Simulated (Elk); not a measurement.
# Which kernel shows the exciton? All-electron spectra of Ca3BiN (Pm-3m), part 2 of 2

Wanted: ε₂ and ε(0) of Ca3BiN (Pm-3m) at five levels, with cost.

Elk 11.2.3 (patched build); PBEsol with a scissors shift, linear response and BSE, all-electron APW+lo. Known limits of the many-body steps: not at the basis limit; bindings not settled in the k mesh.

So far. Step 8 (Adiabatic LDA kernel): ε(0) = 11.44, tallest peak 13.0 at 4.97 eV. Step 10 (BSE): ε(0) = 10.94, tallest peak 12.4 at 3.16 eV; lowest state 1.064 eV.

### Step 11. BSE, triplet (no exchange term)

Level of this step: Bethe-Salpeter equation on PBEsol with a scissors shift, all-electron APW+lo (Elk).

elk.in

```
tasks
  185
  186
  187

xctype
  22

rgkmax
  8.5

gmaxvr
  18.0

lmaxapw
  10

lmaxo
  8

nxlo
  2

lorbcnd
  .true.

autolinengy
  .true.

tshift
  .false.

ngridk
  4 4 4

vkloff
  0.05 0.15 0.25

nempty
  10

swidth
  0.00551

scissor
  0.02531

gmaxrf
  2.5

wplot
  200 100 0
  0.0 0.3688

optcomp
  1 1
  2 2
  3 3

nvbse
  4

ncbse
  4

hxbse
  .false.

sppath
  './'

avec
  9.2377371876 0.0000000000 0.0000000000
  0.0000000000 9.2377371876 0.0000000000
  0.0000000000 0.0000000000 9.2377371876

atoms
  3
  'Ca.in'
  3
  0.0000000000 0.5000000000 0.5000000000
  0.5000000000 0.0000000000 0.5000000000
  0.5000000000 0.5000000000 0.0000000000
  'Bi.in'
  1
  0.0000000000 0.0000000000 0.0000000000
  'N.in'
  1
  0.5000000000 0.5000000000 0.5000000000
```

On the command line:

```
OMP_NUM_THREADS=4 elk > log
```

Numbers of over 12 decimals in the logs are rounded to 6 here.

Log:

```text
┌─────────────────────────────────┐
│ Elk code version 11.2.3 started │
└─────────────────────────────────┘

Info(readinput): the functional depends on the density's gradient
 muffin-tin radial points multiplied by    2.00000
 (not where nrmtscf is given)

┌────────────────────┐
│ Current task : 185 │
└────────────────────┘

Info(writehmlbse): setting up BSE Hamiltonian matrix
Info(hmldbse): 1 of 64 k-points
Info(hmldbse): 2 of 64 k-points
[... further progress lines ...]

Info(writehmlbse): BSE Hamiltonian matrix written to HMLBSE.OUT

┌────────────────────┐
│ Current task : 186 │
└────────────────────┘
Info(writeevbse): diagonalising the BSE Hamiltonian matrix

Info(writeevbse):
 BSE eigenvectors and eigenvalues written to EVBSE.OUT
 BSE eigenvalues written to EIGVAL_BSE.OUT

┌────────────────────┐
│ Current task : 187 │
└────────────────────┘

Info(dielectric_bse):
 dielectric tensor written to EPSILON_BSE_ij.OUT
 for components
  i = 1, j = 1
  i = 2, j = 2
  i = 3, j = 3

┌──────────────────┐
│ Elk code stopped │
└──────────────────┘
```

Run time: 4.6 min. Hardware: 4 threads of Arm Neoverse V1, shared host; peak memory 0.42 GiB.

The lowest triplet lies at 1.054 eV; without spin-orbit coupling triplets are dark, so no spectrum is read.

### Step 12. BSE, no direct term

elk.in: that of step 11 with these lines changed.

```diff
@@ -65,3 +65,3 @@
 
-hxbse
+hdbse
   .false.
```

On the command line:

```
OMP_NUM_THREADS=4 elk > log
```

Log:

```text
┌─────────────────────────────────┐
│ Elk code version 11.2.3 started │
└─────────────────────────────────┘

Info(readinput): the functional depends on the density's gradient
 muffin-tin radial points multiplied by    2.00000
 (not where nrmtscf is given)

┌────────────────────┐
│ Current task : 185 │
└────────────────────┘

Info(writehmlbse): setting up BSE Hamiltonian matrix
Info(hmlxbse): 1 of 64 k-points
Info(hmlxbse): 2 of 64 k-points
[... further progress lines ...]

Info(writehmlbse): BSE Hamiltonian matrix written to HMLBSE.OUT

┌────────────────────┐
│ Current task : 186 │
└────────────────────┘
Info(writeevbse): diagonalising the BSE Hamiltonian matrix

Info(writeevbse):
 BSE eigenvectors and eigenvalues written to EVBSE.OUT
 BSE eigenvalues written to EIGVAL_BSE.OUT

┌────────────────────┐
│ Current task : 187 │
└────────────────────┘

Info(dielectric_bse):
 dielectric tensor written to EPSILON_BSE_ij.OUT
 for components
  i = 1, j = 1
  i = 2, j = 2
  i = 3, j = 3

┌──────────────────┐
│ Elk code stopped │
└──────────────────┘
```

It took 65 s on 4 threads; peak memory 0.44 GiB.

ε(0) = 9.25, tallest peak 12.9 at 5.07 eV; lowest state 1.237 eV.

### Step 13. BSE, fewer transitions

elk.in: that of step 12 with these lines changed.

```diff
@@ -60,9 +60,6 @@
 nvbse
-  4
+  3
 
 ncbse
-  4
-
-hdbse
-  .false.
+  3
```

On the command line:

```
OMP_NUM_THREADS=4 elk > log
```

Log:

```text
┌─────────────────────────────────┐
│ Elk code version 11.2.3 started │
└─────────────────────────────────┘

Info(readinput): the functional depends on the density's gradient
 muffin-tin radial points multiplied by    2.00000
 (not where nrmtscf is given)

┌────────────────────┐
│ Current task : 185 │
└────────────────────┘

Info(writehmlbse): setting up BSE Hamiltonian matrix
Info(hmlxbse): 1 of 64 k-points
Info(hmlxbse): 2 of 64 k-points
[... further progress lines ...]

Info(writehmlbse): BSE Hamiltonian matrix written to HMLBSE.OUT

┌────────────────────┐
│ Current task : 186 │
└────────────────────┘
Info(writeevbse): diagonalising the BSE Hamiltonian matrix

Info(writeevbse):
 BSE eigenvectors and eigenvalues written to EVBSE.OUT
 BSE eigenvalues written to EIGVAL_BSE.OUT

┌────────────────────┐
│ Current task : 187 │
└────────────────────┘

Info(dielectric_bse):
 dielectric tensor written to EPSILON_BSE_ij.OUT
 for components
  i = 1, j = 1
  i = 2, j = 2
  i = 3, j = 3

┌──────────────────┐
│ Elk code stopped │
└──────────────────┘
```

The job ended after 4 min (4 threads; peak memory 0.42 GiB; 18 min of CPU time).

ε(0) = 9.57, tallest peak 10.3 at 3.16 eV; lowest state 1.064 eV.

### Step 14. BSE, beyond Tamm-Dancoff

elk.in: that of step 13 with these lines changed.

```diff
@@ -60,6 +60,9 @@
 nvbse
-  3
+  4
 
 ncbse
-  3
+  4
+
+bsefull
+  .true.
```

On the command line:

```
OMP_NUM_THREADS=4 elk > log
```

Log:

```text
┌─────────────────────────────────┐
│ Elk code version 11.2.3 started │
└─────────────────────────────────┘

Info(readinput): the functional depends on the density's gradient
 muffin-tin radial points multiplied by    2.00000
 (not where nrmtscf is given)

┌────────────────────┐
│ Current task : 185 │
└────────────────────┘

Info(writehmlbse): setting up BSE Hamiltonian matrix
Info(hmlxbse): 1 of 64 k-points
Info(hmlxbse): 2 of 64 k-points
[... further progress lines ...]

Info(writehmlbse): BSE Hamiltonian matrix written to HMLBSE.OUT

┌────────────────────┐
│ Current task : 186 │
└────────────────────┘
Info(writeevbse): diagonalising the BSE Hamiltonian matrix

Info(writeevbse):
 BSE eigenvectors and eigenvalues written to EVBSE.OUT
 BSE eigenvalues written to EIGVAL_BSE.OUT

┌────────────────────┐
│ Current task : 187 │
└────────────────────┘

Info(dielectric_bse):
 dielectric tensor written to EPSILON_BSE_ij.OUT
 for components
  i = 1, j = 1
  i = 2, j = 2
  i = 3, j = 3

┌──────────────────┐
│ Elk code stopped │
└──────────────────┘
```

Wall time 10 min (4 threads); peak memory 0.49 GiB; 40 min of CPU time.

ε(0) = 10.95, tallest peak 12.4 at 3.16 eV; lowest state 1.064 eV.

### Step 15. BSE, another G cutoff than the screening file's

elk.in: that of step 14 with these lines changed.

```diff
@@ -48,3 +48,3 @@
 gmaxrf
-  2.5
+  3.5
 
@@ -64,5 +64,2 @@
   4
-
-bsefull
-  .true.
```

On the command line:

```
OMP_NUM_THREADS=4 elk > log
```

Log:

```text
┌─────────────────────────────────┐
│ Elk code version 11.2.3 started │
└─────────────────────────────────┘

Info(readinput): the functional depends on the density's gradient
 muffin-tin radial points multiplied by    2.00000
 (not where nrmtscf is given)

┌────────────────────┐
│ Current task : 185 │
└────────────────────┘

Info(writehmlbse): setting up BSE Hamiltonian matrix
Info(hmlxbse): 1 of 64 k-points
Info(hmlxbse): 2 of 64 k-points
[... further progress lines ...]

Error(getcfgq): the file is not of this copy's label : EPSINV.OUT
 make it anew with this program

Program received signal SIGSEGV: Segmentation fault - invalid memory reference.

Backtrace for this error:
```

Run time: 61 s. Hardware: 4 threads; peak memory 0.45 GiB.

The run stopped with an error after 61 s.

The program's words: Error(getcfgq): the file is not of this copy's label : EPSINV.OUT make it anew with this program Program received signal SIGSEGV: Segmentation fault - invalid memory reference.

The fault put into this input: another G cutoff than the screening file's.

### Step 16. The spectra together

All on the shifted 4×4×4 mesh, broadened by 0.15 eV. Times are wall times on 4 threads of Arm Neoverse V1, shared host, good to a factor of about two. BSE times leave out the screening step.

| level | ε(0) | tallest peak (eV) | height | lowest state (eV) | binding (eV) | time |
| --- | --- | --- | --- | --- | --- | --- |
| independent particles | 12.20 | 4.82 | 14.9 | - | - | 8.1 s |
| RPA with local fields | 11.30 | 5.02 | 12.8 | - | - | 68 s |
| bootstrap kernel | 12.09 | 4.97 | 12.5 | - | - | 68 s |
| adiabatic LDA kernel | 11.44 | 4.97 | 13.0 | - | - | 76 s |
| BSE | 10.94 | 3.16 | 12.4 | 1.064 | 0.167 | 5.6 min |
| BSE, triplet (no exchange term) | - | - | - | 1.054 | 0.176 | 4.6 min |
| BSE, no direct term | 9.25 | 5.07 | 12.9 | 1.237 | -0.006 | 65 s |
| BSE, fewer transitions | 9.57 | 3.16 | 10.3 | 1.064 | 0.167 | 4 min |
| BSE, beyond Tamm-Dancoff | 10.95 | 3.16 | 12.4 | 1.064 | 0.167 | 10 min |

### Step 17. Outcome

```
PBEsol gap            : 0.35 eV
TB09 gap              : 1.03 eV (loop not fully converged; the shift rests on it)
lowest exciton, BSE   : 1.06 eV (not settled in the k mesh)
kernel nearest to BSE : bootstrap kernel
```

In words: Judged by the weight under ε₂ up to 1 eV above the direct gap, bootstrap kernel comes nearest to BSE (81 % of it); the others hold 75 % (independent particles), 71 % (adiabatic LDA kernel) and 70 % (RPA with local fields). BSE puts the lowest exciton at 1.06 eV, 0.17 eV under the least direct gap on this mesh; one mesh cell's Coulomb term is 0.19 eV, so the binding is not shown settled. Local fields lower ε(0) from 12.20 to 11.30. BSE gives 10.94 from its narrow window of bands, against 9.25 without the direct term. No kernel puts its tallest peak under the direct gap; smaller peaks under it are not judged by this test. The variant «triplet (no exchange term)» moves the lowest state by −0.009 eV. The variant «no direct term» moves the lowest state by +0.173 eV. The variant «fewer transitions» moves the lowest state by under 1 meV. The variant «beyond Tamm-Dancoff» moves the lowest state by under 1 meV. The mesh is coarse, so peak shapes are jagged and only trends between levels carry over. The shifted mesh breaks the symmetry, so axes that should agree can differ.

[Paths, hosts, dates, memory and timing lines, banners, echoed tables and standing remarks are left out of the program output.]

[Logs are printed without paths, hosts, clocks, repeated set-up lines and the standing remarks that a program may print on its own settings, such as how far it seeks lower states.]

[Runs of the session that timed out or met a known fault of the program may be left out.]

[Hosts, paths, dates, database ids (printed as entryN), source tags and the programs' standing remarks are cut or masked in the printed files.]
